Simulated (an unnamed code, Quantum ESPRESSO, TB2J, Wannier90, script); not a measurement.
# TB2J couplings of GaNi3 against the force theorem without a model, part 2 of 2

How far can couplings from a Wannier model of GaNi3 be trusted?

Quantum ESPRESSO, Wannier90 and TB2J, beside the unnamed code; PBEsol, plane waves, collinear spins.

So far. Step 2 (Self-consistent run): The largest moment ends at 0.26 μB, far under the largest typed one.

## (7) Couplings by TB2J, mesh 7×7×7

TB2J builds Green's functions from the two spin models and rotates the on-site exchange splitting of each magnetic atom.

Launch:

```
OMP_NUM_THREADS=1 wann2J.py --posfile POSCAR --efermi 18.3837 --kmesh 7 7 7 --elements Ni --prefix_up w_up --prefix_down w_dn --emin -12.1 --nz 60 --rcut 8 --np 1 --output_path TB2J_results > tb2j.out
```

Numbers of over 12 decimals in the logs are rounded to 6 here.

Output:

```text
TB2J version 0.9.22
Copyright (C) 2018-2026  TB2J group.
This software is distributed with the 2-Clause BSD License, without any warranty. For more details, see the LICENSE file delivered with this software.
Reading atomic structure from file ./POSCAR.
Reading Wannier90 hamiltonian: spin up.
Reading Wannier90 hamiltonian: spin down.
Starting to calculate exchange.
Using CPU for calculation.
starting to prepare eigenvalues and eigenvectors for 343 k-points...
Finished preparing eigenvalues and eigenvectors.
starting to prepare eigenvalues and eigenvectors for 343 k-points...
Finished preparing eigenvalues and eigenvectors.
A gap is found at -12.028714, set emin to it.
Green's function Calculation started.
All calculation finished. The results are in TB2J_results directory.
```

exchange.out, its first lines:

```text
==========================================================================================
Information:
Exchange parameters generated by TB2J 0.9.22
 Input from collinear Wannier90 data.
 Tight binding data from ./.
 Prefix of wannier function files:w_up and w_dn.
Warning: Please check if the noise level of Wannier function Hamiltonian to make sure it is much smaller than the exchange values.

Wannier90 WS interpolation: global ndegen Wigner-Seitz weights (scheme 1).

==========================================================================================
Cell (Angstrom):
3.53653842  0.00000000  0.00000000
0.00000000  3.53653842  0.00000000
0.00000000  0.00000000  3.53653842

==========================================================================================
Atoms:
(Note: charge and magmoms only count the wannier functions.)
Atom number        x             y             z       w_charge  w_magmom
Ga1             0.00000000    0.00000000    0.00000000    1.8157   -0.0129
Ni1             1.76826921    0.00000000    1.76826921   10.4288    0.2371
Ni2             0.00000000    1.76826921    1.76826921   10.4288    0.2371
Ni3             1.76826921    1.76826921    0.00000000   10.4287    0.2371
Total                                                    33.1019    0.6984

==========================================================================================
Orbitals used in decomposition:
The name of the orbitals for the decomposition:
Ni1 : ['orb_1', 'orb_2', 'orb_3', 'orb_4', 'orb_5', 'orb_6', 'orb_7', 'orb_8', 'orb_9']
Ni2 : ['orb_1', 'orb_2', 'orb_3', 'orb_4', 'orb_5', 'orb_6', 'orb_7', 'orb_8', 'orb_9']
Ni3 : ['orb_1', 'orb_2', 'orb_3', 'orb_4', 'orb_5', 'orb_6', 'orb_7', 'orb_8', 'orb_9']

==========================================================================================
Exchange:
    i      j          R        J_iso(meV)          vector          distance(A)
----------------------------------------------------------------------------------------
   Ni2   Ni1   ( -1,   0,   0)  0.6441   (-1.768, -1.768,  0.000)  2.501
J_iso:  0.6441
Combined J tensor (meV) [J = Jiso*I + DMI_antisymmetric + Jani_symmetric]:
[[0.644 0.    0.   ]
 [0.    0.644 0.   ]
 [0.    0.    0.644]]
----------------------------------------------------------------------------------------
   Ni2   Ni3   ( -1,   0,   0)  0.6440   (-1.768,  0.000, -1.768)  2.501
J_iso:  0.6440
Combined J tensor (meV) [J = Jiso*I + DMI_antisymmetric + Jani_symmetric]:
[[0.644 0.    0.   ]
 [0.    0.644 0.   ]
 [0.    0.    0.644]]
----------------------------------------------------------------------------------------
   Ni2   Ni3   ( -1,   0,   1)  0.6438   (-1.768,  0.000,  1.768)  2.501
J_iso:  0.6438
Combined J tensor (meV) [J = Jiso*I + DMI_antisymmetric + Jani_symmetric]:
[[0.644 0.    0.   ]
 [0.    0.644 0.   ]
 [0.    0.    0.644]]
----------------------------------------------------------------------------------------
   Ni2   Ni1   ( -1,   1,   0)  0.6438   (-1.768,  1.768,  0.000)  2.501
J_iso:  0.6438
```

## (8) The force theorem without a model

The input, input.yaml:

```yaml
crystal:
  lattice:
    - [3.5365384233, 0.0, 0.0]
    - [0.0, 3.5365384233, 0.0]
    - [0.0, 0.0, 3.5365384233]
  atoms:
    - { symbol: Ga, position: [0.0, 0.0, 0.0] }
    - { symbol: Ni, position: [0.5, 0.0, 0.5], spin: 1.0 }
    - { symbol: Ni, position: [0.0, 0.5, 0.5], spin: 1.0 }
    - { symbol: Ni, position: [0.5, 0.5, 0.0], spin: -1.0 }
magnetization:
  spin_polarized: true
kpoints:
  mp_grid: { grid: [6, 6, 6] }
scf:
  occupations: { method: fermi_dirac, width: 0.1 }
  max_iter: 120
hamiltonian:
  xc: pbesol
output:
  eigenstates:
    nscf_kmesh: { grid: [7, 7, 7] }
    top_band: c100
    exchange_couplings: { magnetic: [{ species: Ni }], moments: rigid }
```

Launch:

```
dft run input.yaml --threads 2 --pin off --max-ram 5120MiB --backend cpu --events-out ev --progress --plain --runs-dir out
```

Output:

```text
Engine: dft, aarch64-unknown-linux-gnu
Pseudopotentials: kind: paw
Pseudopotential: Ga, paw, valence charge 13, recommended cutoff 420 eV (normal), Ga.paw
Pseudopotential: Ni, paw, valence charge 18, recommended cutoff 420 eV (normal), Ni.paw
Functional definition: PBEsol
  exchange = pbesol_x
  correlation = pbesol_c
Crystal: 4 atoms, lattice volume = 44.232 Å³
Basis set: ecut = 420 eV, 847 PW (Γ)
[...]
k-point 39 ↓: bands = [... 30 lower, 16.6956, 16.6956, 17.2008, 17.5389, 17.5389, 17.5389, 19.8671, 22.2173, ... 4 higher]
Error: eigenstates: the calculation of exchange couplings failed: output.eigenstates.exchange_couplings.magnetic names atoms without a moment: [1, 2, 3], counted from 0. Name the atoms whose moments the couplings are to be between. The table of eigenstates is unaffected
[key lines of the parts left out:]
SCF converged after 22 iterations
Magnetization: -0.0002 μB (33.4999 up, 33.5001 down)
Free energy (F): -21159.464412 eV
Fermi energy:    17.579251 eV
```

Run time: 50 s. Hardware: 2 threads; peak memory 0.81 GiB.

The run ended with an error.

The program's message: “Error: eigenstates: the calculation of exchange couplings failed: output.eigenstates.exchange_couplings.magnetic names atoms without a moment: [1, 2, 3], counted from 0. Name the atoms whose moments t …”

## (9) Summary of results

* check of the couplings: not completed

What this shows: The reference run failed, so the TB2J couplings stand unchecked.

[Logs and program files are shortened in this print: banners, set-up blocks, solver, clock and traceback lines can be left out without a mark of their own.]

[Logs are printed without paths, hosts, clocks, repeated set-up lines and the standing remarks that a program may print on its own settings, such as how far it seeks lower states.]

[Hosts, paths, dates, database ids (printed as entryN), source tags and the programs' standing remarks are cut or masked in the printed files.]

[Where a cell is said to come from a database of computed structures, the database is the Materials Project.]

[Lattice constants of own cells that a recipe calls measured were typed without a cited source.]

[This study's Quantum ESPRESSO runs used version 7.5.]
